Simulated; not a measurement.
# Al_i (4-fold void) in AlN (F-43m), charge 0

One charge state (0) of a self-interstitial in AlN (F-43m), run in a cell of 54 host atoms with 1 Al put in.

Program: an electronic-structure code. Level of theory: plane-wave PAW DFT, PBE; relaxation and single points of a defect supercell. Results are calculated unless marked as measured.

## 1. The starting structure

The cell holds 55 atoms: 28 Al and 27 N. Cell: a = 9.339 Å, b = 9.339 Å, c = 9.339 Å, α = 60.0°, β = 60.0°, γ = 60.0°. It derives from AlN (space group F-43m). Nearest the centre at fractional (0.250, 0.917, 0.250): Al55 at 0.00 Å, Al21 at 1.91 Å, Al3 at 1.91 Å, Al19 at 1.91 Å, Al33 at 1.91 Å, N20 at 2.20 Å, N4 at 2.20 Å, N2 at 2.20 Å.

As a file:

```xyz
55
Lattice="0.0000 6.6037 6.6037 6.6037 0.0000 6.6037 6.6037 6.6037 0.0000" Properties=species:S:1:pos:R:3 pbc="T T T"
Al    0.0000    0.0000    0.0000
N     1.1006    1.1006    1.1006
Al    2.2012    2.2012    0.0000
N     3.3019    3.3019    1.1006
Al    4.4025    4.4025    0.0000
N     5.5031    5.5031    1.1006
Al    2.2012    0.0000    2.2012
N     3.3019    1.1006    3.3019
Al    4.4025    2.2012    2.2012
N     5.5031    3.3019    3.3019
Al    6.6037    4.4025    2.2012
N     7.7044    5.5031    3.3019
Al    4.4025    0.0000    4.4025
N     5.5031    1.1006    5.5031
Al    6.6037    2.2012    4.4025
N     7.7044    3.3019    5.5031
Al    8.8050    4.4025    4.4025
N     9.9056    5.5031    5.5031
Al    0.0000    2.2012    2.2012
N     1.1006    3.3019    3.3019
Al    2.2012    4.4025    2.2012
N     3.3019    5.5031    3.3019
Al    4.4025    6.6037    2.2012
N     5.5031    7.7044    3.3019
Al    2.2012    2.2012    4.4025
N     3.3019    3.3019    5.5031
Al    4.4025    4.4025    4.4025
N     5.5031    5.5031    5.5031
Al    6.6037    6.6037    4.4025
N     7.7044    7.7044    5.5031
Al    4.4025    2.2012    6.6037
N     5.5031    3.3019    7.7044
Al    6.6037    4.4025    6.6037
N     7.7044    5.5031    7.7044
Al    8.8050    6.6037    6.6037
N     9.9056    7.7044    7.7044
Al    0.0000    4.4025    4.4025
N     1.1006    5.5031    5.5031
Al    2.2012    6.6037    4.4025
N     3.3019    7.7044    5.5031
Al    4.4025    8.8050    4.4025
N     5.5031    9.9056    5.5031
Al    2.2012    4.4025    6.6037
N     3.3019    5.5031    7.7044
Al    4.4025    6.6037    6.6037
N     5.5031    7.7044    7.7044
Al    6.6037    8.8050    6.6037
N     7.7044    9.9056    7.7044
Al    4.4025    4.4025    8.8050
N     5.5031    5.5031    9.9056
Al    6.6037    6.6037    8.8050
N     7.7044    7.7044    9.9056
Al    8.8050    8.8050    8.8050
N     9.9056    9.9056    9.9056
Al    7.7044    3.3019    7.7044
```

Known beforehand: the electronic dielectric constant, 4.64, and the static one, 8.51, computed on the host (DFPT, PBEsol, on the r2SCAN cell), and a cell off the functional's own equilibrium shifts the ionic part.

The cell's shortest repeat is 9.3 Å.

The run is spin-polarised, with the moment locked to 1 μB.

## 2. Geometry, PBE

Each atom starts 0.05 Å or so off its site in a random direction: a symmetric start keeps its symmetry, and would miss off-centre moves and Jahn–Teller distortions. Forces are taken at the zone centre alone. The electron count is odd, so at least one spin is unpaired; this run locks the moment at 1 μB.

File q0_M1.relax_smeared/input.yaml:

```yaml
crystal:
  lattice:
    - [0.0, 2.20124979, 2.20124979]
    - [2.20124979, 0.0, 2.20124979]
    - [2.20124979, 2.20124979, 0.0]
  atoms:
    - { symbol: Al, position: [0.0, 0.0, 0.0] }
    - { symbol: "N", position: [0.25, 0.25, 0.25] }
  supercell: [3, 3, 3]
  defects: [{ interstitial: { symbol: Al, position: [0.25, 0.916667, 0.25] } }]
basis:
  ecutwfc: 420
  xc_grid: 2
hamiltonian:
  xc: pbe
  pseudopotentials: { kind: paw, paw: { folder: soft_1 } }
kpoints:
  mp_grid: { grid: [1, 1, 1] }
magnetization:
  spin_polarized: true
  initial_magnetization: 1
  spin_locking: { lock_magnetization: hard }
scf:
  occupations: { method: fermi_dirac, width: 0.01 }
  max_iter: 60
output:
  forces: true
  charged_corrections: { epsilon: 4.64, static_epsilon: 8.51 }
relax:
  f_tol: 0.01
  max_steps: 80
  random_displacement: { amplitude: 0.05, seed: 7514 }
checkpoint:
  write: "../q0_M1.relax_smeared.run"
  compress: false
  write_wavefunctions: true
  write_every: 100000
```

On the command line:

```bash
> dft run input.yaml --threads 4 --pin off --max-ram 7536MiB --backend cpu --events-out ev --progress --plain --runs-dir out
```

Numbers of over 12 decimals in the logs are rounded to 6 here.

Output:

```text
[... repeated set-up lines and file paths are left out, and long positions are rounded to six places ...]
Engine: dft, aarch64-unknown-linux-gnu
Pseudopotentials: kind: paw
Pseudopotential: Al, paw, valence charge 3, recommended cutoff 420 eV (normal), soft_1/Al.paw
Pseudopotential: N, paw, valence charge 5, recommended cutoff 420 eV (normal), soft_1/N.paw
Functional definition: PBE
  parameter kappa = 0.804
  parameter beta = 0.066725
  exchange = pbe_x(kappa = kappa, mu = beta*pi^2/3)
  correlation = pbe_c(beta = beta)
Crystal: 55 atoms, lattice volume = 575.972 Å³
Basis set: ecut = 420 eV, 11191 PW (Γ), exchange–correlation on 128×128×128 points (8 copies of the dense FFT grid, shifted against one another)
Bands: 165, of which v1, the nominal top of the filled ones, is band 110 counted from 1 (109 counted from 0)
Symmetry: 1 space group operations
k-points: 1
Non-local potential: Al, projectors of the file, l = 0: 2, l = 1: 2, l = 2: 1
Non-local potential: N, projectors of the file, l = 0: 2, l = 1: 2, l = 2: 1
PAW form: soft (Blöchl's): semilocal exchange-correlation on the pseudo side does not see the compensation charge
PAW one-centre angular grid: Al, 110 points (default); XC on 64 Gauss nodes
PAW one-centre angular grid: N, 110 points (default); XC on 64 Gauss nodes
Initial density: superposition of atomic densities (chi_scale 0.1, normalization cell, long waves kept (reshape's long-wave potential 0.12 eV rms))
Starting moments: Σ|m| = 1 μB on 55 of 55 sites
Initial wavefunctions: pseudopotential atomic-orbital guess
Functional: x = pbe(κ = 0.804, μ = 0.219515), c = pbe(β = 0.066725)
SCF iter   1: F=—  HF=-25506.819293 eV  |F-HF|=—  |Δ(HF+E_count)|=         —  Δρ=6.82e-2 (↑6.77e-2 ↓6.82e-2)  dr2=1.34e2  dr2_m=1.06e-2  M=1.000 μB ∫|m|=1.001 μB  β_m=0.30  ethr=3.10e-3  ⟨swp⟩=6.0  Hψ=1508  notcnv=0  defer=60
preconditioner: auto → Resta (q_TF=auto, 2.322 Å⁻¹)  ε∞=3.7  [insulator: Δε(μ)=0.128 eV  Ē_g=13.887 eV  σ=0.010 eV  W_gap=1.00  n_scr=112 (ndim 8)  ℏωp=22.9 eV  f_vac=0.000  D(μ)=0.34/eV (n_scr^D=0)  ε∞_Penn≈3.7]
spin=Collinear: Resta preconditioning applied to the charge; magnetization (m = ρ↑ − ρ↓) channel mixes plain (no charge-response kernel on spin).
SCF iter   2: F=—  HF=-25475.998224 eV  |F-HF|=—  |Δ(HF+E_count)|=    3.08e1  Δρ=3.32e-2 (↑3.26e-2 ↓3.32e-2)  dr2=3.27e1  dr2_m=3.67e-3  M=1.000 μB ∫|m|=1.010 μB  β_m=0.43  ethr=3.10e-3  ⟨swp⟩=3.0  Hψ=631  notcnv=0  defer=94
SCF iter   3: F=—  HF=-25466.897564 eV  |F-HF|=—  |Δ(HF+E_count)|=    9.10e0  Δρ=1.39e-2 (↑1.35e-2 ↓1.39e-2)  dr2=2.62e0  dr2_m=1.17e-3  M=1.000 μB ∫|m|=1.051 μB  β_m=0.68  ethr=3.10e-3  ⟨swp⟩=3.0  Hψ=561  notcnv=0  defer=93
SCF iter   4: F=—  HF=-25466.588805 eV  |F-HF|=—  |Δ(HF+E_count)|=   3.09e-1  Δρ=2.34e-3 (↑2.34e-3 ↓2.22e-3)  dr2=1.01e-1  dr2_m=4.84e-4  M=1.000 μB ∫|m|=1.082 μB  β_m=0.66  ethr=1.19e-3  ⟨swp⟩=3.0  Hψ=430  notcnv=0  defer=96
SCF iter   5: F=—  HF=-25466.587793 eV  |F-HF|=—  |Δ(HF+E_count)|=   1.01e-3  Δρ=8.36e-4 (↑7.60e-4 ↓8.36e-4)  dr2=1.14e-2  dr2_m=1.20e-4  M=1.000 μB ∫|m|=1.089 μB  β_m=0.67  ethr=4.60e-5  ⟨swp⟩=2.0  Hψ=535  notcnv=0  defer=96
SCF iter   6: F=—  HF=-25466.590935 eV  |F-HF|=—  |Δ(HF+E_count)|=   3.14e-3  Δρ=2.42e-4 (↑2.42e-4 ↓2.39e-4)  dr2=9.15e-4  dr2_m=1.97e-5  M=1.000 μB ∫|m|=1.093 μB  β_m=0.81  ethr=5.20e-6  ⟨swp⟩=2.0  Hψ=460  notcnv=0  defer=96
SCF iter   7: F=—  HF=-25466.592260 eV  |F-HF|=—  |Δ(HF+E_count)|=   1.32e-3  Δρ=8.29e-5 (↑8.29e-5 ↓8.24e-5)  dr2=1.76e-4  dr2_m=1.36e-6  M=1.000 μB ∫|m|=1.095 μB  β_m=0.81  ethr=4.18e-7  ⟨swp⟩=2.0  Hψ=509  notcnv=0  defer=96
SCF iter   8: F=—  HF=-25466.592301 eV  |F-HF|=—  |Δ(HF+E_count)|=   4.15e-5  Δρ=4.57e-5 (↑4.57e-5 ↓4.27e-5)  dr2=5.04e-5  dr2_m=1.47e-7  M=1.000 μB ∫|m|=1.095 μB  β_m=0.72  ethr=8.06e-8  ⟨swp⟩=2.0  Hψ=453  notcnv=0  defer=96
SCF iter   9: F=—  HF=-25466.592294 eV  |F-HF|=—  |Δ(HF+E_count)|=   7.31e-6  Δρ=7.83e-6 (↑7.73e-6 ↓7.83e-6)  dr2=1.22e-6  dr2_m=4.23e-8  M=1.000 μB ∫|m|=1.096 μB  β_m=0.78  ethr=1.14e-9  ⟨swp⟩=2.0  Hψ=1002  notcnv=0
SCF iter  10: F=—  HF=-25466.592294 eV  |F-HF|=—  |Δ(HF+E_count)|=   2.13e-7  Δρ=3.55e-6 (↑3.55e-6 ↓3.14e-6)  dr2=2.12e-7  dr2_m=9.02e-9  M=1.000 μB ∫|m|=1.096 μB  β_m=0.72  ethr=5.59e-10  ⟨swp⟩=3.0  Hψ=774  notcnv=0
SCF iter  11: F=-25466.592294 eV  HF=-25466.592294 eV  |F-HF|=4.16e-9  |Δ(HF+E_count)|=   1.02e-9  Δρ=1.36e-6 (↑1.21e-6 ↓1.36e-6)  dr2=2.31e-8  dr2_m=3.17e-9  M=1.000 μB ∫|m|=1.096 μB  ethr=9.67e-11  ⟨swp⟩=3.0  Hψ=599  notcnv=0
SCF 1 converged in 11 iterations: F = -25466.592294 eV  dr2 = 2.31e-8
  greatest PAW one-centre occupation: 0.807 electrons in one spin orbital (limit 2), on the Al atom at site 54 (counted from 0), in its partial waves of l = 0
relax step   1: F+E_penalty+E_count = -25466.59229401 eV  Δ(F+E_penalty+E_count) = +0.000e0 eV  max|allowed force component| = 7.967e0 eV/Å  Δτ_max = 0.0000 Å  (11 SCF iters, dr2 threshold 2.50e-6 eV, accepted)
[... the SCF cycles and remarks between the steps are left out from here to the last step ...]
relax step   2: F+E_penalty+E_count = -25472.48573328 eV  Δ(F+E_penalty+E_count) = -5.893e0 eV  max|allowed force component| = 3.143e0 eV/Å  Δτ_max = 0.2000 Å  (8 SCF iters, dr2 threshold 1.00e-4 eV, accepted)
relax step   3: F+E_penalty+E_count = -25473.84880598 eV  Δ(F+E_penalty+E_count) = -1.363e0 eV  max|allowed force component| = 1.709e0 eV/Å  Δτ_max = 0.1140 Å  (10 SCF iters, dr2 threshold 1.00e-4 eV, accepted)
relax step   4: F+E_penalty+E_count = -25474.11284218 eV  Δ(F+E_penalty+E_count) = -2.640e-1 eV  max|allowed force component| = 1.884e0 eV/Å  Δτ_max = 0.1495 Å  (9 SCF iters, dr2 threshold 1.00e-4 eV, accepted)
relax step   5: F+E_penalty+E_count = -25474.71160954 eV  Δ(F+E_penalty+E_count) = -5.988e-1 eV  max|allowed force component| = 6.831e-1 eV/Å  Δτ_max = 0.0828 Å  (8 SCF iters, dr2 threshold 1.00e-4 eV, accepted)
relax step   6: F+E_penalty+E_count = -25474.85450865 eV  Δ(F+E_penalty+E_count) = -1.429e-1 eV  max|allowed force component| = 6.683e-1 eV/Å  Δτ_max = 0.2000 Å  (8 SCF iters, dr2 threshold 6.13e-5 eV, accepted)
relax step   7: F+E_penalty+E_count = -25475.02970242 eV  Δ(F+E_penalty+E_count) = -1.752e-1 eV  max|allowed force component| = 5.152e-1 eV/Å  Δτ_max = 0.0545 Å  (8 SCF iters, dr2 threshold 5.87e-5 eV, accepted)
relax step   8: F+E_penalty+E_count = -25475.02094697 eV  Δ(F+E_penalty+E_count) = +8.755e-3 eV  max|allowed force component| = 1.324e0 eV/Å  Δτ_max = 0.1958 Å  (6 SCF iters, dr2 threshold 1.00e-4 eV, rejected (line search))
relax step   9: F+E_penalty+E_count = -25475.21356032 eV  Δ(F+E_penalty+E_count) = -1.839e-1 eV  max|allowed force component| = 5.795e-1 eV/Å  Δτ_max = 0.0964 Å  (9 SCF iters, accepted)
relax step  10: F+E_penalty+E_count = -25475.36084878 eV  Δ(F+E_penalty+E_count) = -1.473e-1 eV  max|allowed force component| = 6.254e-1 eV/Å  Δτ_max = 0.0972 Å  (5 SCF iters, dr2 threshold 1.00e-4 eV, accepted)
relax step  11: F+E_penalty+E_count = -25475.55643855 eV  Δ(F+E_penalty+E_count) = -1.956e-1 eV  max|allowed force component| = 8.413e-1 eV/Å  Δτ_max = 0.1465 Å  (6 SCF iters, dr2 threshold 1.00e-4 eV, accepted)
relax step  12: F+E_penalty+E_count = -25475.80568959 eV  Δ(F+E_penalty+E_count) = -2.493e-1 eV  max|allowed force component| = 5.225e-1 eV/Å  Δτ_max = 0.2000 Å  (6 SCF iters, dr2 threshold 1.00e-4 eV, accepted)
relax step  13: F+E_penalty+E_count = -25475.82790806 eV  Δ(F+E_penalty+E_count) = -2.222e-2 eV  max|allowed force component| = 3.926e-1 eV/Å  Δτ_max = 0.1656 Å  (6 SCF iters, dr2 threshold 1.00e-4 eV, accepted)
relax step  14: F+E_penalty+E_count = -25475.86677441 eV  Δ(F+E_penalty+E_count) = -3.887e-2 eV  max|allowed force component| = 2.683e-1 eV/Å  Δτ_max = 0.0582 Å  (5 SCF iters, dr2 threshold 5.95e-5 eV, accepted)
relax step  15: F+E_penalty+E_count = -25475.87153728 eV  Δ(F+E_penalty+E_count) = -4.763e-3 eV  max|allowed force component| = 1.138e-1 eV/Å  Δτ_max = 0.0225 Å  (5 SCF iters, dr2 threshold 3.36e-5 eV, accepted)
relax step  16: F+E_penalty+E_count = -25475.87460528 eV  Δ(F+E_penalty+E_count) = -3.068e-3 eV  max|allowed force component| = 2.745e-2 eV/Å  Δτ_max = 0.0151 Å  (5 SCF iters, dr2 threshold 2.33e-6 eV, accepted)
relax step  17: F+E_penalty+E_count = -25475.87183720 eV  Δ(F+E_penalty+E_count) = +2.768e-3 eV  max|allowed force component| = 1.249e-1 eV/Å  Δτ_max = 0.0118 Å  (8 SCF iters, rejected (line search))
relax step  18: F+E_penalty+E_count = -25475.87477335 eV  Δ(F+E_penalty+E_count) = -1.681e-4 eV  max|allowed force component| = 1.033e-2 eV/Å  Δτ_max = 0.0028 Å  (8 SCF iters, accepted)
relax step  19: F+E_penalty+E_count = -25475.87475605 eV  Δ(F+E_penalty+E_count) = +1.730e-5 eV  max|allowed force component| = 2.022e-2 eV/Å  Δτ_max = 0.0035 Å  (6 SCF iters, rejected (line search))
SCF iter   1: F=—  HF=-25475.874327 eV  |F-HF|=—  |Δ(HF+E_count)|=         —  Δρ=6.04e-5 (↑6.04e-5 ↓5.98e-5)  dr2=9.65e-5  dr2_m=6.64e-7  M=1.000 μB ∫|m|=1.109 μB  β_m=0.30  ethr=3.98e-7  ⟨swp⟩=4.0  Hψ=770  notcnv=0  defer=98
SCF iter   2: F=—  HF=-25475.874824 eV  |F-HF|=—  |Δ(HF+E_count)|=   4.97e-4  Δρ=4.36e-5 (↑4.36e-5 ↓4.23e-5)  dr2=4.72e-5  dr2_m=4.52e-7  M=1.000 μB ∫|m|=1.109 μB  β_m=0.64  ethr=4.41e-8  ⟨swp⟩=1.0  Hψ=380  notcnv=0  defer=98
SCF iter   3: F=—  HF=-25475.874811 eV  |F-HF|=—  |Δ(HF+E_count)|=   1.26e-5  Δρ=1.12e-5 (↑1.12e-5 ↓9.13e-6)  dr2=2.18e-6  dr2_m=4.15e-8  M=1.000 μB ∫|m|=1.109 μB  β_m=0.63  ethr=2.15e-8  ⟨swp⟩=2.5  Hψ=448  notcnv=0  defer=98
SCF iter   4: F=—  HF=-25475.874811 eV  |F-HF|=—  |Δ(HF+E_count)|=   2.65e-7  Δρ=4.00e-6 (↑4.00e-6 ↓3.12e-6)  dr2=2.44e-7  dr2_m=9.18e-9  M=1.000 μB ∫|m|=1.109 μB  β_m=0.74  ethr=9.94e-10  ⟨swp⟩=2.0  Hψ=449  notcnv=0  defer=98
iter 5 did not close the SCF: its close was put off for a magnetic moment that had not settled (scf_convergence_deferred on its scf_iter line)
SCF iter   5: F=-25475.874811 eV  HF=-25475.874811 eV  |F-HF|=4.85e-9  |Δ(HF+E_count)|=   7.25e-9  Δρ=9.82e-7 (↑9.82e-7 ↓8.12e-7)  dr2=1.79e-8  dr2_m=7.92e-10  M=1.000 μB ∫|m|=1.109 μB  β_m=0.78  ethr=4.57e-11  ⟨swp⟩=3.0  Hψ=776  notcnv=0
SCF iter   6: F=-25475.874811 eV  HF=-25475.874811 eV  |F-HF|=2.30e-9  |Δ(HF+E_count)|=   2.01e-9  Δρ=4.25e-7 (↑4.25e-7 ↓4.04e-7)  dr2=3.90e-9  dr2_m=8.44e-11  M=1.000 μB ∫|m|=1.109 μB  ethr=8.20e-12  ⟨swp⟩=1.0  Hψ=789  notcnv=0
SCF 20 converged in 6 iterations: F = -25475.874811 eV  dr2 = 3.90e-9
relax step  20: F+E_penalty+E_count = -25475.87481110 eV  Δ(F+E_penalty+E_count) = -3.775e-5 eV  max|allowed force component| = 6.500e-3 eV/Å  Δτ_max = 0.0017 Å  (6 SCF iters, accepted)
NSCF: frozen V_eff on 1 k-points
the band table was solved once a step of the walk had ended and its energy, with any forces and stress, was formed, with the checks that follow a solve (1710 applications of the Hamiltonian). They found nothing against the state; [...]
SCF converged after 6 iterations
Stability checked in part: among states of this total moment the steps that led to this state did not find it unstable. No probe was made; neither looks for a lower state of another moment (fixed_total_moment; see scf.lower_state_search)
Magnetization: 1.0000 μB (110.0000 up, 109.0000 down)
Absolute magnetization: 1.1107 μB (∫|ρ↑−ρ↓|, with the PAW one-centre terms)
Spin contamination: 0.0015 ħ² per cell (⟨S²⟩ above its minimum at these occupations)
Per-site moments (μB) at R_I (Å): [(0.00308456, 0.775941), (0.00957679, 0.784655), (0.00248112, 0.743088), [... 52 left out ...]
Free energy (F): -25475.874811 eV
Harris-Foulkes:  -25475.874811 eV  (|F-HF|=2.30e-9)
Internal energy: -25475.874811 eV  (E = F + TS)
E sigma→0 (E₀):  -25475.874811 eV
Fermi energy:    10.834524 (↑ 10.981117, ↓ 10.302271) eV
--- Per-component energies (eV) ---
  E_band       = 456.844870
  E_kinetic    = 4276.508877
  E_local      = -5717.511232  (includes V_loc(G=0)·N_el)
  E_nonlocal   = 1214.408597
  E_hartree    = 2130.911842
  E_xc         = -2716.206709
  E_vxc        = -2923.276881  (∫ρ·V_xc dr)
  E_paw        = -16612.909882  (= ΣΔE_a)
  E_vpaw       = -655.131352  (= ΣTr[D̂ρ^β])
  E_aug_tail   = 0.023784  (compensation charges beyond the density's cutoff)
  E_ewald      = -8051.100088
  E_smearing   = -0.000000  (= −TS)
  E_closure    = 0.000000  (closes the sum)
  Σ components = -25475.874811   (vs F -25475.874811, Δ=0.00e0)
--- Forces (eV/Å), atoms counted from 1 ---
  atom   1  Al     0.00063389     0.00070606     0.00004826
  atom   2  N      0.00010954     0.00010079    -0.00116305
  atom   3  Al    -0.00244376    -0.00109518     0.00206237
  atom   4  N      0.00101649     0.00005836     0.00005992
  [... 11 atoms left out ...]
  atom  16  N     -0.00078562     0.00008075    -0.00160900
  [... 2 atoms left out ...]
  atom  19  Al    -0.00014340    -0.00182458     0.00125775
  atom  20  N      0.00011722     0.00092313    -0.00039246
  atom  21  Al    -0.00054506    -0.00178263     0.00021396
  [... 11 atoms left out ...]
  atom  33  Al     0.00073234    -0.00147351    -0.00252327
  atom  34  N     -0.00116656    -0.00038565     0.00046728
  [... 20 atoms left out ...]
  atom  55  Al     0.00154751     0.00649969     0.00063683
  max |Σ_I F_I| component: 7.58e-6 eV/Å
--- Band table (eV) ---
  k-point 0 ↑: bands = ["-8.0715", "-7.0467", "-6.8204", "-6.7759", [... 157 left out ...] "17.5988", "17.7138", "17.9357", "17.9512"]
  k-point 0 ↓: bands = ["-8.0432", "-7.0240", "-6.7939", "-6.7530", [... 157 left out ...] "17.6509", "17.7573", "17.9921", "18.0088"]
--- Relaxed structure (20 steps of the walk, 17 accepted, 0 SCFs on fresh bases) ---
  F+E_penalty+E_count = -25475.87481110 eV   max|allowed force component| = 6.500e-3 eV/Å
  atoms:
    - { symbol: Al, position: [0.001614, -0.002373, 0.004190] }
    - { symbol: N, position: [0.098155, 0.060063, 0.100391] }
    - { symbol: Al, position: [-0.015992, 0.006284, 0.351099] }
    - { symbol: N, position: [0.076548, 0.090871, 0.422261] }
    [... 11 atoms left out ...]
    - { symbol: N, position: [0.098298, 0.755030, 0.407160] }
    [... 2 atoms left out ...]
    - { symbol: Al, position: [0.305292, 0.117451, -0.061748] }
    - { symbol: N, position: [0.407148, 0.059138, 0.100696] }
    - { symbol: Al, position: [0.325128, 0.005445, 0.350799] }
    [... 11 atoms left out ...]
    - { symbol: Al, position: [0.343941, 0.610058, 0.369908] }
    - { symbol: N, position: [0.406605, 0.754215, 0.408198] }
    [... 20 atoms left out ...]
    - { symbol: Al, position: [0.293257, 0.887137, 0.189686] }
```

The job ended after 1.8 min (4 threads of Arm Neoverse V1, shared host; peak memory 0.89 GiB).

The steps of the relaxation:

| step | energy less that of the first step (eV) | largest force component (eV/Å) |
| --- | --- | --- |
| 1 | 0.0000 | 7.9673 |
| 2 | -5.8934 | 3.1428 |
| 3 | -7.2565 | 1.7089 |
| 4 | -7.5205 | 1.8842 |
| 5 | -8.1193 | 0.6831 |
| 6 | -8.2622 | 0.6683 |
| 7 | -8.4374 | 0.5152 |
| 8 | -8.4287 | 1.3243 |
| 9 | -8.6213 | 0.5796 |
| 10 | -8.7686 | 0.6254 |
| 11 | -8.9641 | 0.8413 |
| 12 | -9.2134 | 0.5225 |
| 13 | -9.2356 | 0.3926 |
| 14 | -9.2745 | 0.2683 |
| 15 | -9.2792 | 0.1138 |
| 16 | -9.2823 | 0.0274 |
| 17 | -9.2795 | 0.1249 |
| 18 | -9.2825 | 0.0103 |
| 19 | -9.2825 | 0.0202 |
| 20 | -9.2825 | 0.0065 |

Relaxation steps 8, 17, 19 were tried and not accepted.

The atoms that moved most (Å, from the sites as typed, ahead of the random displacement, the mean shift of all atoms taken out):

| atom | dx | dy | dz | length |
| --- | --- | --- | --- | --- |
| Al19 | 0.369 | -0.591 | 0.591 | 0.913 |
| Al55 | -0.592 | -0.110 | 0.091 | 0.609 |
| Al33 | -0.131 | 0.314 | -0.303 | 0.456 |
| N32 | -0.113 | 0.272 | -0.271 | 0.401 |
| N28 | -0.160 | 0.160 | -0.159 | 0.277 |
| N20 | -0.044 | 0.054 | -0.222 | 0.233 |
| N2 | -0.040 | 0.213 | -0.055 | 0.224 |
| Al7 | -0.012 | 0.006 | 0.182 | 0.183 |

The largest force component ends at 0.0065 eV/Å, within the tolerance of 0.01 eV/Å. The energy fell by 9.28 eV, counted from the randomly displaced start.

Neighbours of Al55 at the end:

| atom | distance (Å) |
| --- | --- |
| N32 | 1.801 |
| N2 | 1.963 |
| N20 | 1.973 |
| Al33 | 2.229 |
| N16 | 2.237 |
| Al19 | 2.254 |
| N34 | 2.267 |
| Al3 | 2.442 |
| Al21 | 2.452 |

(Part 1 of 3 ends here.)

[Logs are printed without paths, hosts, clocks, repeated set-up lines and the standing remarks that a program may print on its own settings, such as how far it seeks lower states.]

[Hosts, paths, dates, database ids (printed as entryN), source tags and the programs' standing remarks are cut or masked in the printed files.]

[A defect's name tells the site on which it was built; relaxed atoms can leave that site.]

[For some hosts the program warned that the k-mesh of the response run may be too coarse for force constants and the static dielectric constant; such warnings are not shown here.]
